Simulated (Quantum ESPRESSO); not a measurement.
## Magnetic state of Mn3Si from several starts: start 1: ferro +++

Quantum ESPRESSO 7.5; PBE; plane waves with GBRV 1.5 PBE potentials, no spin-orbit coupling.

The signs are those of the starting moments on the seeded atoms, the atoms that are given a moment.

Contents of pw.in:

```
&CONTROL
  calculation = 'scf'
  prefix = 'pwscf'
  outdir = './tmp'
  pseudo_dir = './pseudo'
  disk_io = 'nowf'
/
&SYSTEM
  ibrav = 0
  nat = 4
  ntyp = 2
  ecutwfc = 40
  ecutrho = 280
  nbnd = 39
  occupations = 'smearing'
  smearing = 'fd'
  degauss = 0.00999582
  nspin = 2
  starting_magnetization(1) = 0.2333
  starting_magnetization(2) = 0
/
&ELECTRONS
  conv_thr = 8d-09
  electron_maxstep = 150
  mixing_beta = 0.3
/
ATOMIC_SPECIES
Mn     54.9380 mn_pbe_v1.5.uspp.F.UPF
Si     28.0850 si_pbe_v1.uspp.F.UPF
CELL_PARAMETERS bohr
   0.0000000000    5.4065064426    5.4065064426
   5.4065064426    0.0000000000    5.4065064426
   5.4065064426    5.4065064426    0.0000000000
ATOMIC_POSITIONS crystal
Mn      0.5000000000    0.5000000000    0.5000000000
Mn      0.2500000000    0.2500000000    0.2500000000
Mn      0.7500000000    0.7500000000    0.7500000000
Si      0.0000000000    0.0000000000    0.0000000000
K_POINTS automatic
8 8 8 0 0 0
```

Launch:

```sh
$ OMP_NUM_THREADS=1 mpirun -n 2 pw.x -nk 2 -in pw.in > pw.out
```

Before running it: what should come out for the spin moment in the atom's sphere?

The site moments add up to 1.02 μB, near the cell's 1.06 μB; the rest lies between the atoms. Symmetry leaves 3 kinds of site among the 4 atoms, and equivalent atoms carry values of equal size.

Spin density in the ac plane of the conventional cell at fractional y = 0.000, with atoms of Mn and Si within 0.2 Å of it.

Valence density in the ac plane of the conventional cell at fractional y = 0.000, with atoms of Mn and Si within 0.2 Å of it. It is the smooth field of the valence electrons, not physical close to the nuclei.

Spin moment in the atom's sphere by atom:

| atom | spin moment in the atom's sphere (μB) |
| --- | --- |
| Mn1 | 2.57 |
| Mn2 | -0.79 |
| Mn3 | -0.79 |
| Si4 | 0.04 |

Read from the output:

```
magnetization          : 1.059 μB
absolute magnetization : 4.453 μB
final state            : ferrimagnetic
```

The typed signs were not kept.

Ten even steps from '0' (0.0 e/Å³) to '9' (4.0 e/Å³), each cell a mean:
```
0000001583000000
0000000120000000
0000000000000000
0000000000000000
0000000000000000
0000000000000000
5100000000000003
9500000000000028
8300000000000015
2000000000000001
0000000000000000
0000000000000000
0000000000000000
0000000000000000
0000000351000000
0000002895000000
```
Columns run along a (5.7 Å), rows up along c (5.7 Å), edges of the conventional cell, whose origin can differ from the input's. Atoms in or near the plane, at fractional coordinates: Mn at (0.50, 0.00), Mn at (0.00, 0.50), Si at (0.00, 0.00), Si at (0.50, 0.50).

Values in e/Å³, 16 rows by 16 columns, each cell a mean:
```
 1  0  0  0  0  0  3 13 16  7  1  0  0  0  0  0
 0  0  0  0  0  0  1  3  4  1  0  0  0  0  0  0
 0  0  0  0  0  0  0  0  0  0  0  0  0  0  0  0
 0  0  0  0  0  0  0  0  0  0  0  0  0  0  0  0
 0  0  0  0  0  0  0  0  0  0  0  0  0  0  0  0
 1  1  0  0  0  0  0  0  0  0  0  0  0  0  0  1
10  3  1  0  0  0  0  0  0  0  0  0  0  0  1  7
14 10  1  0  0  0  0  1  1  0  0  0  0  0  4 16
16  7  1  0  0  0  0  0  1  0  0  0  0  0  3 13
 4  1  0  0  0  0  0  0  0  0  0  0  0  0  1  3
 0  0  0  0  0  0  0  0  0  0  0  0  0  0  0  0
 0  0  0  0  0  0  0  0  0  0  0  0  0  0  0  0
 0  0  0  0  0  0  0  0  0  0  0  0  0  0  0  0
 0  0  0  0  0  0  0  1  1  1  0  0  0  0  0  0
 0  0  0  0  0  0  1  7 10  3  1  0  0  0  0  0
 1  0  0  0  0  0  4 16 14 10  1  0  0  0  0  1
```
Columns run along a (5.7 Å), rows up along c (5.7 Å), edges of the conventional cell, whose origin can differ from the input's. Atoms in or near the plane, at fractional coordinates: Mn at (0.50, 0.00), Mn at (0.00, 0.50), Si at (0.00, 0.00), Si at (0.50, 0.50).

Wall times in the study that this comes from, which may hold more runs than are used here (Mn3Si, cutoff 544.2 eV), all on 2 MPI ranks of Arm Neoverse V2, shared host:

| program | run | level | atoms | k-mesh | runs | wall time |
| --- | --- | --- | --- | --- | --- | --- |
| Quantum ESPRESSO's pw.x | SCF | PBE, spin-polarised | 4 | 8×8×8 | 2 | 56 s to 3.8 min each |
| Quantum ESPRESSO's pw.x | SCF (stopped at its time limit) | PBE, spin-polarised | 8 | 8×4×8 | 1 | 13 min |
| Quantum ESPRESSO's pw.x | SCF | PBE, spin-polarised | 8 | 8×4×8 | 1 | 9.1 min |
| Quantum ESPRESSO's pw.x | SCF | PBE, spin-polarised | 8 | 8×8×4 | 1 | 9.7 min |
| Quantum ESPRESSO's pw.x | SCF | PBE | 4 | 8×8×8 | 1 | 15 s |
| Quantum ESPRESSO's projwfc.x | projections | PBE, spin-polarised | 4 | 8×8×8 | 1 | 1.7 s |

Each time is that of one step. Some steps read the files of earlier runs, which need not all be listed here.

[Logs and program files are shortened in this print: banners, set-up blocks, solver, clock and traceback lines can be left out without a mark of their own.]

[Logs are printed without paths, hosts, clocks, repeated set-up lines and the standing remarks that a program may print on its own settings, such as how far it seeks lower states.]

[Hosts, paths, dates, database ids (printed as entryN), source tags and the programs' standing remarks are cut or masked in the printed files.]

[Where a cell is said to come from a database of computed structures, the database is the Materials Project.]
